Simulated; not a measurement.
# V_O (+2) in a 80-atom cell of Al2O3 (R-3c), part 2 of 2

Wanted: the geometry of V_O at charge +2 in Al2O3 (R-3c), and the states that it brings. We take a cell of 80 host atoms with 1 O taken out.

Plane-wave PAW DFT, r2SCAN; relaxation and single points of a defect supercell at fixed charge in a uniform background.

So far: Set-up; Relaxing the atoms, r2SCAN.

## (3) Single point on the relaxed structure

Level of this step: plane-wave PAW DFT, r2SCAN; single point of a charged defect supercell on the structure relaxed with r2SCAN.

This run also reports how far each state near the gap is spread.

File qp2.point/input.yaml:

```yaml
crystal:
  checkpoint: "../qp2.relax.run"
  host: checkpoint
total_charge: 2
basis:
  ecutwfc: 500
  xc_grid: 2
hamiltonian:
  xc: r2scan
kpoints:
  mp_grid: { grid: [1, 1, 1], shift: [0.25, 0.25, 0.25] }
scf:
  occupations: { method: fixed }
  max_iter: 100
output:
  forces: true
  eigenvalues: true
  charged_corrections:
    epsilon: [3.28, 3.28, 3.25]
    static_epsilon: [9.55, 9.55, 11.6]
    defect_position: [0.625, 0.278073, 0.471927]
  eigenstates: { localisation: true }
  populations: true
  band_densities: [{ bands: [v1, v1] }, { bands: [c1, c1] }]
  write_density: true
  write_potential: true
  volumetric_format: npy
  elf: true
checkpoint:
  read: "../qp2.relax.run"
  write: "../qp2.point.run"
  compress: false
  write_wavefunctions: false
  write_every: 100000
```

Launch:

```sh
> dft run input.yaml --threads 4 --pin off --max-ram 6594MiB --backend cpu --events-out ev --progress --plain --runs-dir out
```

Numbers of over 12 decimals in the logs are rounded to 6 here.

Output:

```text
[...]
crystal.checkpoint: the structure is that of <dir>, a `relax` run, at its step 6: its result, under r2scan at a charge of 2 e; 79 atoms read, 0 with a starting moment; crystal.structure_sha256 for this input is
[...]
Crystal: 79 atoms, lattice volume = 679.597 Å³
Basis set: ecut = 500 eV, 17281 PW (Γ), exchange–correlation on 150×150×150 points (8 copies of the dense FFT grid, shifted against one another)
Bands: 267, of which v1, the nominal top of the filled ones, is band 188 counted from 1 (187 counted from 0)
Symmetry: 1 space group operations
[...]
k-points: 1
[...]
SCF iter   1: F=—  HF=-44172.540427 eV  |F-HF|=—  |Δ(HF+E_count)|=         —  Δρ=1.54e-6  dr2=2.41e-8  dr2_τ=3.68e-10  ethr=2.02e-11  ⟨swp⟩=3.0  Hψ=630  notcnv=0
[...]
SCF iter   2: F=-44172.540427 eV  HF=-44172.540427 eV  |F-HF|=4.44e-10  |Δ(HF+E_count)|=  6.48e-10  Δρ=9.46e-7  dr2=9.91e-9  dr2_τ=1.32e-10  ethr=6.41e-12  ⟨swp⟩=6.0  Hψ=1164  notcnv=0
SCF 1 converged in 2 iterations: F = -44172.540427 eV  dr2 = 9.91e-9
[...]
SCF converged after 2 iterations
Free energy (F): -44172.540427 eV
[...]
Internal energy: -44172.540427 eV  (E = F + TS)
E sigma→0 (E₀):  -44172.540427 eV
Fermi energy:    7.177238 eV
[...]
--- Forces (eV/Å), atoms counted from 1 ---
  atom   1  Al    -0.00365473     0.00309932     0.00410822
  atom   2  Al    -0.00127968     0.00266279    -0.00008826
  [... 13 atoms left out ...]
  atom  16  O     -0.00111775    -0.00312794    -0.00188422
  [... 1 atom left out ...]
  atom  18  O      0.00304788    -0.00102124    -0.00140966
  [... 22 atoms left out ...]
  atom  41  Al    -0.00055857     0.00177228    -0.00064655
  [... 3 atoms left out ...]
  atom  45  O      0.00207815    -0.00106783     0.00015332
  [... 6 atoms left out ...]
  atom  52  Al     0.00274877     0.00338151     0.00187160
  atom  53  Al    -0.00417131    -0.00011680    -0.00030571
  [... 2 atoms left out ...]
  atom  56  O      0.00032099     0.00109156    -0.00091968
  atom  57  O     -0.00068975    -0.00233969     0.00051769
  [... 21 atoms left out ...]
  atom  79  O      0.00174042     0.00409688    -0.00135261
  max |Σ_I F_I| component: 8.71e-4 eV/Å
[...]
F Makov-Payne    = n/a  (the rows are of the electrons' constant alone; dft place-levels tells what screens the charge)
[...]
--- Band table (eV) ---
[...]
--- Löwdin populations: 79 sites ---
  site symbol       q [e]
     0     Al      1.6196
     1     Al      1.6166
  [... 13 atoms left out ...]
    15      O      6.8123
  [... 1 atom left out ...]
    17      O      6.8071
  [... 22 atoms left out ...]
    40     Al      1.6166
  [... 3 atoms left out ...]
    44      O      6.8273
  [... 6 atoms left out ...]
    51     Al      1.6123
    52     Al      1.6123
  [... 2 atoms left out ...]
    55      O      6.8273
    56      O      6.8070
  [... 21 atoms left out ...]
    78      O      6.8123
  spilling = 0.008138 (of n_electrons = 376.000000)
--- Band densities, each state counted as filled ---
  window                                       electrons  max residual (eV)  cut levels
  bands: [v1, v1]                               2.000000             1.7e-9           0
  bands: [c1, c1]                               2.000000             6.9e-5           0
```

Run time: 15 s. Hardware: 4 threads of Arm Neoverse V2, shared host; peak memory 1.6 GiB.

States next to the filling edge at the first k-point, on the run's own zero (eigenstates.tsv). The participation number counts the atoms that a state is spread over, of 79; bands count from 0.

```
spin  band  energy (eV)  occupation  participation  largest share on  share
both   182        6.974        2.00           35.1               O74   0.06
both   183        6.981        2.00           37.4               O46   0.05
both   184        7.025        2.00           34.3               O19   0.06
both   185        7.048        2.00           29.8               O66   0.07
both   186        7.163        2.00           42.5               O36   0.04
both   187        7.177        2.00           42.1               O58   0.04
both   188       11.532        0.00           11.5               Al2   0.17
both   189       14.854        0.00           74.2               Al2   0.03
both   190       15.557        0.00           10.4               Al2   0.20
both   191       16.113        0.00           29.0              Al52   0.08
both   192       16.234        0.00           32.9              Al52   0.07
```

Under r2SCAN at one point at (¼, ¼, ¼), the highest filled state is spread over 42 of 79 atoms, and the lowest empty one, 4.35 eV above it, is spread over 12 of 79 atoms.

Valence electrons by atom (Löwdin), nearest atoms first, with the excess over far atoms of the same element, which can also hold differences between inequivalent host sites (the log counts sites from 0):

```
atom  distance from the centre (Å)  electrons  excess
Al41                          2.15      1.617  -0.011
 Al2                          2.15      1.617  -0.011
Al53                          2.15      1.612  -0.016
Al52                          2.16      1.612  -0.016
 O16                          2.42      6.812  -0.017
 O79                          2.42      6.812  -0.017
 O57                          2.56      6.807  -0.022
 O18                          2.57      6.807  -0.022
```

Smooth density of the highest filled band in the ac plane at fractional y = 0.278, through the centre, with atoms of Al and O within 0.45 Å of it.

Values in units of 1e-2 Å⁻³, 13 rows by 16 columns, each cell a mean:
```
0.0 0.6 1.8 0.2 0.0 0.9 2.3 0.4 0.0 1.1 3.2 0.4 0.1 1.3 2.7 0.4
0.0 0.0 0.1 0.1 0.0 0.0 0.1 0.1 0.0 0.0 0.3 0.3 0.1 0.0 0.1 0.1
0.3 0.3 0.0 0.0 0.0 0.0 0.0 0.0 0.2 0.2 0.0 0.0 0.0 0.0 0.0 0.0
0.0 0.2 0.1 0.0 0.0 0.0 0.0 0.0 0.0 0.2 0.1 0.0 0.0 0.0 0.0 0.0
0.0 0.0 0.0 0.0 0.1 0.1 0.0 0.0 0.0 0.0 0.0 0.0 0.0 0.0 0.0 0.0
0.1 0.5 0.1 0.0 0.2 0.6 0.1 0.0 0.0 0.0 0.0 0.0 0.2 0.8 0.2 0.0
0.0 1.4 1.6 0.0 0.1 1.2 1.6 0.1 0.0 0.0 0.0 0.0 0.1 2.1 1.6 0.1
0.0 0.2 1.5 0.4 0.1 0.2 0.5 0.2 0.0 0.0 0.0 0.0 0.0 0.2 0.4 0.1
0.1 0.1 0.1 0.1 0.0 0.0 0.0 0.0 0.1 0.1 0.0 0.0 0.0 0.0 0.0 0.0
0.1 0.2 0.0 0.0 0.0 0.0 0.0 0.0 0.1 0.2 0.0 0.0 0.0 0.0 0.0 0.0
0.0 0.0 0.0 0.0 0.0 0.0 0.0 0.0 0.0 0.0 0.0 0.0 0.0 0.0 0.0 0.0
0.0 0.0 0.0 0.0 0.1 0.1 0.0 0.0 0.0 0.1 0.0 0.0 0.1 0.1 0.0 0.0
0.1 0.6 0.2 0.0 0.2 2.3 1.7 0.1 0.2 1.6 0.5 0.0 0.2 3.1 1.9 0.1
```
Columns run along a (10.3 Å), rows up along c (10.3 Å). Atoms in or near the plane, at fractional coordinates: Al at (0.32, 0.32), O at (0.12, 0.47), Al at (0.33, 0.82), O at (0.38, 0.53), O at (0.13, 0.97), Al at (0.85, 0.30), O at (0.87, 0.03), Al at (0.82, 0.83), O at (0.87, 0.52), O at (0.62, 0.97).

Smooth density of the lowest empty band in the ac plane at fractional y = 0.278, through the centre, with atoms of Al and O within 0.45 Å of it.

Ten steps, logarithmic in the rise over the least value, from '0' (0.00 Å⁻³) to '9' (0.18 Å⁻³), each cell a mean:
```
00011000000000000221000000000
00001000000000000011000000000
00000000000000000000000000000
00000000000000000000000000000
00000000000000000000000000000
00000000000000011000000000000
00000000000000012200000000000
00000000000001222210000000000
00000110000124555543100000000
00000121012135677776410001110
00000122225436789988641422321
11232112325745899999863563332
11344211222553689999986355222
10121111110121478999998623201
00000000000000146789999851100
00000000000000012567888852000
00000000000000012135677752100
00000000000000002201345542000
00000000000000110000012210000
00000000000000011000000000000
00000000000000000100000000000
00000000000000000000000000000
00000000000000000000000000000
00000000000000000120000000000
```
Columns run along a (10.3 Å), rows up along c (10.3 Å). Atoms in or near the plane, at fractional coordinates: Al at (0.32, 0.32), O at (0.12, 0.47), Al at (0.33, 0.82), O at (0.38, 0.53), O at (0.13, 0.97), Al at (0.85, 0.30), O at (0.87, 0.03), Al at (0.82, 0.83), O at (0.87, 0.52), O at (0.62, 0.97).

Electrostatic potential energy in the ac plane at fractional y = 0.278, through the centre, with atoms of Al and O within 0.45 Å of it. With pseudopotentials it is smooth inside the atoms' cores, unlike the true potential.

Ten even steps from '_' (-25 eV) to '@' (13 eV), each cell a mean:
```
%%##::____::##%%%%##--::++%%%%%%++______**%%%%%%++::==##%%
%%%%##--____****++**####%%%%%%%%%%++..__==##++++**##%%%%%%
@@@@@@@@##**##**======**%%@@@@@@@@@@%%**####====++++##%%@@
@@@@@@@@@@@@@@##==++++==**%%@@@@@@@@@@@@@@%%++++**++++##@@
@@@@@@@@@@@@@@%%**++++==++##%%@@@@@@@@@@@@@@##++++++==**%%
%%##%%@@@@@@@@@@%%##++==++##%%%%##%%@@@@@@@@@@%%**++++**%%
%%%%####%%@@@@@@@@@@%%####%%%%%%##**##%%@@@@@@@@@@%%##%%%%
@@%%**++**##@@@@@@@@@@@@@@@@@@@@%%****##%%@@@@@@@@@@@@@@@@
@@%%##++++**%%@@@@@@@@@@@@@@@@@@%%##****##%%@@@@@@@@@@@@@@
@@@@%%##****##%%@@%%@@@@@@@@@@@@@@%%######%%@@@@@@@@@@@@@@
@@%%++**%%##%%%%##----##@@@@@@@@@@%%%%%%%%%%%%++==##%%%%%%
%%++____::##%%%%%%--__..**%%%%%%@@@@@@%%%%%%%%++__..**%%%%
%%##::____::##%%%%##--..++%%%%%%%%@@@@%%%%%%%%%%==..==%%%%
%%%%##--__..****++**####%%%%@@@@@@@@@@@@%%%%##******##%%%%
@@@@@@@@##**##++======**%%@@@@@@@@@@@@@@%%%%**====++**%%@@
@@@@@@@@@@@@%%**==**++==**%%@@@@@@@@@@@@@@%%##====++==**%%
%%@@@@@@@@@@@@%%++++++==++##@@%%@@@@@@@@@@@@%%**==++++==##
%%####%%@@@@@@@@%%**++==++##%%%%##%%@@@@@@@@@@%%**++====**
%%%%####%%@@@@@@@@@@%%####%%%%%%######%%@@@@@@@@@@%%##**##
%%%%##****##@@@@@@@@@@@@@@@@@@%%##**++**%%@@@@@@@@@@@@%%%%
@@%%##**++**##@@@@@@@@@@@@@@@@@@%%**++++**%%@@@@@@@@@@@@@@
@@@@%%##****##%%@@@@@@@@@@@@@@@@@@%%**++**%%@@@@@@@@@@@@@@
@@%%****%%####%%%%++++%%%%%%@@@@**++######%%%%++--**%%%%%%
%%**____::##%%%%%%--__::##%%%%%%::__..++%%%%%%**__..++%%%%
```
Columns run along a (10.3 Å; values clipped at the 3rd and 97th percentile), rows up along c (10.3 Å). Atoms in or near the plane, at fractional coordinates: Al at (0.32, 0.32), O at (0.12, 0.47), Al at (0.33, 0.82), O at (0.38, 0.53), O at (0.13, 0.97), Al at (0.85, 0.30), O at (0.87, 0.03), Al at (0.82, 0.83), O at (0.87, 0.52), O at (0.62, 0.97).

From the caveats of place-levels on the r2SCAN run of this state at one point at (¼, ¼, ¼), each cut to its opening words:

- charge +2: how wide its charge is, is not read beside other atoms or cores, and a band state would take no correction
- charge +2: its displacements don't fall off away from the defect: farther atoms stand 0.016 Å off the host's places

## (4) What came out

```json
{
 "charge": "+2",
 "total moment": "none, the run has no spin polarisation",
 "energy gained in the first finished relaxation of this state as set up": "5.25 eV, from the randomly displaced start",
 "largest displacement from the ideal sites": "0.29 Å",
 "atoms nearest to the centre": "Al 2.15, Al 2.15, Al 2.15, Al 2.16, O 2.42, O 2.42 Å",
 "correction by place-levels, image charge and alignment (r2SCAN)": "0.63 eV",
 "highest filled state at the first k-point": "spread over 42 of 79 atoms",
 "lowest empty state at the first k-point": "4.35 eV above it, spread over 12 of 79 atoms"
}
```

In words: At charge +2 the cell relaxes by 5.25 eV from its start (a figure that depends in part on that start) in its first finished relaxation; after the last one (r2SCAN) atoms stand up to 0.29 Å from the ideal sites; at the first k-point the highest filled state is spread over 42 of 79 atoms and the lowest empty one lies 4.35 eV above it. place-levels (r2SCAN) holds charge +2 at 0 μB, and puts (+2/+1) at 2.54 eV above the valence top, with a gap of 7.14 eV. The energy fell by 5.246 eV from the randomly displaced start; against the sites as typed, Al2 ends farthest off, by 0.29 Å, once the mean shift is taken out. Limits: one k-point off the zone centre stands for the whole zone; r2SCAN makes the gap too small and tends to spread out bound carriers.

[Logs are printed without paths, hosts, clocks, repeated set-up lines and the standing remarks that a program may print on its own settings, such as how far it seeks lower states.]

[Hosts, paths, dates, database ids (printed as entryN), source tags and the programs' standing remarks are cut or masked in the printed files.]

[A defect's name tells the site on which it was built; relaxed atoms can leave that site.]

[For some hosts the program warned that the k-mesh of the response run may be too coarse for force constants and the static dielectric constant; such warnings are not shown here.]
